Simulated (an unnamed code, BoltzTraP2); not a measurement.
**TiO2 (Rutile): deformation potentials from strained cells**

Aim: how do the band edges of TiO2 (Rutile) move and split under small strains?

Program: the unnamed code. Level of theory: DFT PBEsol, scalar-relativistic, plane waves, PAW. Results are calculated unless marked as measured.

**Measured values to reproduce.**

For TiO2, rutile (literature value, 1.6 K), “Shallow Valence Band of Rutile GeO2 and P-type Doping” (2020, arxiv:2011.08928) quotes earlier work: band gap (direct gap, E perpendicular to c) 3.03 eV [Literature value quoted in a comparison table; low-temperature optical edge, probably …].

This is a report of a sequence of runs, with most program output left out.

### Step 1. The starting structure

The structure is tetragonal, space group P4_2/mnm (No. 136). The conventional cell has a = 4.592 Å, b = 4.592 Å, c = 2.957 Å, α = 90.00°, β = 90.00°, γ = 90.00°. Nearest to Ti lie 6 O at 1.95 to 1.98 Å. O has 3 Ti at 1.95 to 1.98 Å nearest. Farther neighbours and most contacts between anions are not listed.

### Step 2. The cell as tabulated

The cell keeps its given size, so that the results do not carry the functional's error in volume. The ions relax in it.

File input.yaml:

```yaml
crystal:
  lattice:
    - [4.5922, 0.0, 0.0]
    - [0.0, 4.5922, 0.0]
    - [0.0, 0.0, 2.9574]
  atoms:
    - { symbol: Ti, position: [0.0, 0.0, 0.0] }
    - { symbol: Ti, position: [0.5, 0.5, 0.5] }
    - { symbol: O, position: [0.30496, 0.30496, 0.0] }
    - { symbol: O, position: [0.19504, 0.80496, 0.5] }
    - { symbol: O, position: [0.69504, 0.69504, 0.0] }
    - { symbol: O, position: [0.80496, 0.19504, 0.5] }
kpoints:
  mp_grid: { grid: [6, 6, 10] }
hamiltonian:
  xc: pbesol
scf:
  occupations: { method: gaussian, width: 0.02 }
output:
  forces: true
  stress: true
  eigenvalues: true
  populations: true
relax:
  adjacent_minimum: "off"
  f_tol: 0.001
  max_steps: 60
```

Command:

```
$ dft run input.yaml --threads 4 --pin off --max-ram 9216MiB --backend cpu --events-out ev --progress --plain --runs-dir out
```

Wall time 4.7 s (4 threads of Arm Neoverse V2, shared host); peak memory 0.42 GiB.

Hardly anything moved in the relaxation; the energy changed by under 0.2 meV an atom.

This step gave:

| Property | Result |
| --- | --- |
| free energy | -7199.6034 eV |
| pressure | -1.780 GPa |
| energy per atom | -1199.9339 eV |
| volume per atom | 10.39 Å³ |
| VBM k | 0, 0, 0 |
| CBM k | 0, 0, 0 |
| gap on the ground-state mesh | 1.854 eV |
| direct gap on the ground-state mesh | 1.854 eV |

### Step 3. Effective masses

Central differences along 13 directions give the curvature at each extremum. Two step lengths are used, which the caption names.

File input.yaml:

```yaml
crystal:
  lattice:
    - [4.5922, 0.0, 0.0]
    - [0.0, 4.5922, 0.0]
    - [0.0, 0.0, 2.9574]
  atoms:
    - { symbol: Ti, position: [0.0, 0.0, 0.0] }
    - { symbol: Ti, position: [0.5, 0.5, 0.5] }
    - { symbol: O, position: [0.3047181086, 0.3047181086, 0.0] }
    - { symbol: O, position: [0.1952818914, 0.8047181086, 0.5] }
    - { symbol: O, position: [0.6952818914, 0.6952818914, 0.0] }
    - { symbol: O, position: [0.8047181086, 0.1952818914, 0.5] }
kpoints:
  mp_grid: { grid: [6, 6, 10] }
hamiltonian:
  xc: pbesol
scf:
  occupations: { method: gaussian, width: 0.01 }
  n_extra_bands: 12
output:
  eigenvalues: true
  eigenstates:
    kpoints:
      - [0.0, 0.0, 0.0]
      - [0.005846971, 0.0, 0.0]
      - [0.0, 0.005846971, 0.0]
      - [0.0, 0.0, 0.003765479]
      - [0.004134433, 0.004134433, 0.0]
      - [0.004134433, -0.004134433, 0.0]
      - [0.004134433, 0.0, 0.002662595]
      - [0.004134433, 0.0, -0.002662595]
      [... 204 more points cut here ...]
checkpoint:
  read: start.run
  write: ck
  compress: false
  write_wavefunctions: false
  write_every: 100000
```

Run time: 4.2 s. Hardware: 4 threads; peak memory 0.46 GiB; 16 s of CPU time.

Numbers from this step:

- gap: 1.854 eV
- least direct gap at the extrema: 1.854 eV

Principal masses from central differences at 0.008 and 0.03 1/Å; none where several bands meet, where no mass tensor could be fitted or where the gap at the point is too small for a parabola. Band extrema:

```
      band  point    k1    k2    k3  valleys in the zone  degeneracy  E - E_VBM (eV)  direct gap there (eV)  m1 (m_e)  m2 (m_e)  m3 (m_e)  DOS mass of one valley (m_e)  conductivity mass (m_e)  non-parabolicity (1/eV)
conduction      Γ     0     0     0                    1           1           1.854                  1.854     0.549      1.14      1.14                         0.891                    0.837                        -
conduction      R     0  -0.5  -0.5                    2           2           1.885                  2.934         -         -         -                             -                        -                        -
conduction      M  -0.5  -0.5     0                    1           2           1.894                  2.962         -         -         -                             -                        -                        -
   valence      Γ     0     0     0                    1           1               0                  1.854       2.5       2.5      4.27                          2.99                      2.9                        -
```

The refined gap is 1.854 eV, within a few meV of the value on the ground-state mesh.

### Step 4. Strained cell: uniform, +0.5 %

Uniform scaling of the cell gives the volume potentials and the stiffness against it.

The cell differs from the one that the last finished run ended in (a 4.592 → 4.615 Å, b 4.592 → 4.615 Å, c 2.957 → 2.972 Å).

File input.yaml:

```yaml
crystal:
  lattice:
    - [4.615161, 0.0, 0.0]
    - [0.0, 4.615161, 0.0]
    - [0.0, 0.0, 2.972187]
  atoms:
    - { symbol: Ti, position: [0.0, 0.0, 0.0] }
    - { symbol: Ti, position: [0.5, 0.5, 0.5] }
    - { symbol: O, position: [0.3047181086, 0.3047181086, 0.0] }
    - { symbol: O, position: [0.1952818914, 0.8047181086, 0.5] }
    - { symbol: O, position: [0.6952818914, 0.6952818914, 0.0] }
    - { symbol: O, position: [0.8047181086, 0.1952818914, 0.5] }
kpoints:
  mp_grid: { grid: [6, 6, 8] }
hamiltonian:
  xc: pbesol
scf:
  occupations: { method: gaussian, width: 0.01 }
  n_extra_bands: 9
output:
  forces: true
  stress: true
  eigenvalues: true
  eigenstates:
    kpoints:
      - [0.0, 0.0, 0.0]
      - [0.0, 0.5, 0.5]
      - [0.5, 0.0, 0.5]
      - [0.5, 0.5, 0.0]
      - [0.0, 0.0, 0.0]
  write_potential: true
  volumetric_format: npy
relax:
  adjacent_minimum: "off"
  f_tol: 0.002
  max_steps: 30
```

It took 4.6 s on 4 threads; peak memory 0.42 GiB.

Hardly anything moved in the relaxation; the energy changed by under 0.2 meV an atom.

From the run's Fermi level; bands 1 to 24 are filled. Levels at the listed points:

```
 k1   k2   k3  band 22 (eV)  band 23 (eV)  band 24 (eV)  band 25 (eV)  band 26 (eV)  band 27 (eV)
  0    0    0        -1.355        -1.355       -0.9199        0.9199         1.214         1.456
  0  0.5  0.5        -2.959         -1.94         -1.94         0.945         0.945         2.212
0.5    0  0.5        -2.959         -1.94         -1.94         0.945         0.945         2.212
0.5  0.5    0        -2.221        -1.965        -1.965         0.961         0.961         1.556
  0    0    0        -1.355        -1.355       -0.9199        0.9199         1.214         1.456
```

The pressure is -5.05 GPa.

### Step 5. Strained cell: uniform, -0.5 %

The same strain reversed: the difference of the two runs gives the linear term.

The cell differs from the one that the last finished run ended in (a 4.615 → 4.569 Å, b 4.615 → 4.569 Å, c 2.972 → 2.943 Å).

input.yaml, as its differences from that of step 4:

```diff
@@ -2,5 +2,5 @@
   lattice:
-    - [4.615161, 0.0, 0.0]
-    - [0.0, 4.615161, 0.0]
-    - [0.0, 0.0, 2.972187]
+    - [4.569239, 0.0, 0.0]
+    - [0.0, 4.569239, 0.0]
+    - [0.0, 0.0, 2.942613]
   atoms:
```

Elapsed: 4.6 s, on 4 threads; peak memory 0.41 GiB; 17 s of CPU time.

Hardly anything moved in the relaxation; the energy changed by under 0.2 meV an atom.

From the run's Fermi level; bands 1 to 24 are filled. Levels at the listed points:

```
 k1   k2   k3  band 22 (eV)  band 23 (eV)  band 24 (eV)  band 25 (eV)  band 26 (eV)  band 27 (eV)
  0    0    0        -1.396        -1.396       -0.9345        0.9345         1.221          1.49
  0  0.5  0.5        -3.038        -2.013        -2.013        0.9715        0.9715         2.326
0.5    0  0.5        -3.038        -2.013        -2.013        0.9715        0.9715         2.326
0.5  0.5    0        -2.262        -2.025        -2.025        0.9736        0.9736         1.619
  0    0    0        -1.396        -1.396       -0.9345        0.9345         1.221          1.49
```

The pressure is 1.74 GPa.

### Step 6. Strained cell: along x, +0.5 %

A stretch along x gives the potentials and stresses for that axis.

The cell differs from the one that the last finished run ended in (a 4.569 → 4.615 Å, b 4.569 → 4.592 Å, c 2.943 → 2.957 Å).

input.yaml, as its differences from that of step 5:

```diff
@@ -2,5 +2,5 @@
   lattice:
-    - [4.569239, 0.0, 0.0]
-    - [0.0, 4.569239, 0.0]
-    - [0.0, 0.0, 2.942613]
+    - [4.615161, 0.0, 0.0]
+    - [0.0, 4.5922, 0.0]
+    - [0.0, 0.0, 2.9574]
   atoms:
```

It took 5.7 s on 4 threads; peak memory 0.45 GiB.

Relaxation path:

```
step  energy less that of the first step (eV)  largest force component (eV/Å)
   1                                   0.0000                          0.0225
   2                                  -0.0001                          0.0141
   3                                  -0.0002                          0.0001
```

The run keeps the 8 symmetry operations that it works with, so distortions that break them were not tested.

Final coordinates:

```
Ti O
1.0
     4.61516    0.00000    0.00000
     0.00000    4.59220    0.00000
     0.00000    0.00000    2.95740
Ti O
2 4
Direct
  0.00000 0.00000 0.00000
  0.50000 0.50000 0.50000
  0.30587 0.30393 0.00000
  0.19413 0.80393 0.50000
  0.69413 0.69607 0.00000
  0.80587 0.19607 0.50000
```

From the run's Fermi level; bands 1 to 24 are filled. Levels at the listed points:

```
 k1   k2   k3  band 22 (eV)  band 23 (eV)  band 24 (eV)  band 25 (eV)  band 26 (eV)  band 27 (eV)
  0    0    0        -1.377         -1.36       -0.9271        0.9271         1.214          1.48
  0  0.5  0.5        -2.986        -1.944        -1.944        0.9639        0.9639         2.272
0.5    0  0.5        -2.983         -1.98         -1.98        0.9518        0.9518         2.272
0.5  0.5    0        -2.221        -1.986        -1.986        0.9653        0.9653         1.588
  0    0    0        -1.377         -1.36       -0.9271        0.9271         1.214          1.48
```

From the first step to the last the energy fell by 0.000 eV, and the largest move was 0.006 Å (O6 and 3 other atoms alike).

### Step 7. Strained cell: along x, -0.5 %

The cell differs from the one that the last finished run ended in (a 4.615 → 4.569 Å).

input.yaml, as its differences from that of step 6:

```diff
@@ -2,3 +2,3 @@
   lattice:
-    - [4.615161, 0.0, 0.0]
+    - [4.569239, 0.0, 0.0]
     - [0.0, 4.5922, 0.0]
```

Wall time 5.5 s (4 threads); peak memory 0.45 GiB; 21 s of CPU time.

Relaxation path:

```
step  energy less that of the first step (eV)  largest force component (eV/Å)
   1                                   0.0000                          0.0219
   2                                  -0.0001                          0.0138
   3                                  -0.0002                          0.0001
```

Forces are held to the 8 operations that the run works with; a distortion that breaks them can't arise in this run.

The relaxed structure:

```cif
data_structure
_symmetry_space_group_name_H-M 'P 1'
_symmetry_Int_Tables_number 1
_cell_length_a 4.5692
_cell_length_b 4.5922
_cell_length_c 2.9574
_cell_angle_alpha 90.000
_cell_angle_beta 90.000
_cell_angle_gamma 90.000
_cell_volume 62.05
loop_
_atom_site_label
_atom_site_type_symbol
_atom_site_fract_x
_atom_site_fract_y
_atom_site_fract_z
_atom_site_occupancy
Ti1 Ti 0.00000 0.00000 0.00000 1
Ti2 Ti 0.50000 0.50000 0.50000 1
O3 O 0.30345 0.30564 0.00000 1
O4 O 0.19655 0.80564 0.50000 1
O5 O 0.69655 0.69436 0.00000 1
O6 O 0.80345 0.19436 0.50000 1
```

From the run's Fermi level; bands 1 to 24 are filled. Levels at the listed points:

```
 k1   k2   k3  band 22 (eV)  band 23 (eV)  band 24 (eV)  band 25 (eV)  band 26 (eV)  band 27 (eV)
  0    0    0         -1.39        -1.373       -0.9282        0.9282          1.22         1.466
  0  0.5  0.5        -3.008        -2.008        -2.008        0.9525        0.9525         2.265
0.5    0  0.5        -3.014        -1.971        -1.971        0.9659        0.9659         2.265
0.5  0.5    0        -2.261        -2.003        -2.003        0.9694        0.9694         1.587
  0    0    0         -1.39        -1.373       -0.9282        0.9282          1.22         1.466
```

### Step 8. Strained cell: along z, +0.5 %

A stretch along z gives the potentials and stresses for that axis.

The cell differs from the one that the last finished run ended in (a 4.569 → 4.592 Å, c 2.957 → 2.972 Å).

input.yaml, as its differences from that of step 7:

```diff
@@ -2,5 +2,5 @@
   lattice:
-    - [4.569239, 0.0, 0.0]
+    - [4.5922, 0.0, 0.0]
     - [0.0, 4.5922, 0.0]
-    - [0.0, 0.0, 2.9574]
+    - [0.0, 0.0, 2.972187]
   atoms:
```

Run time: 4.5 s. Hardware: 4 threads; peak memory 0.41 GiB; 17 s of CPU time.

From the run's Fermi level; bands 1 to 24 are filled. Levels at the listed points:

```
 k1   k2   k3  band 22 (eV)  band 23 (eV)  band 24 (eV)  band 25 (eV)  band 26 (eV)  band 27 (eV)
  0    0    0        -1.367        -1.367       -0.9204        0.9204         1.218         1.442
  0  0.5  0.5        -2.985        -1.968        -1.968        0.9463        0.9463         2.205
0.5    0  0.5        -2.985        -1.968        -1.968        0.9463        0.9463         2.205
0.5  0.5    0        -2.261        -1.982        -1.982        0.9643        0.9643         1.555
  0    0    0        -1.367        -1.367       -0.9204        0.9204         1.218         1.442
```

### Step 9. Strained cell: along z, -0.5 %

The opposite sign, so that central differences cancel the even orders.

The cell differs from the one that the last finished run ended in (c 2.972 → 2.943 Å).

input.yaml, as its differences from that of step 8:

```diff
@@ -4,3 +4,3 @@
     - [0.0, 4.5922, 0.0]
-    - [0.0, 0.0, 2.972187]
+    - [0.0, 0.0, 2.942613]
   atoms:
```

The job ended after 3.7 s (4 threads; peak memory 0.41 GiB).

[end of part 1 of 2]

[Launcher and loader lines and one remark on files are left out of these logs.]

[Logs are printed without paths, hosts, clocks, repeated set-up lines and the standing remarks that a program may print on its own settings, such as how far it seeks lower states.]

[Hosts, paths, dates, database ids (printed as entryN), source tags and the programs' standing remarks are cut or masked in the printed files.]
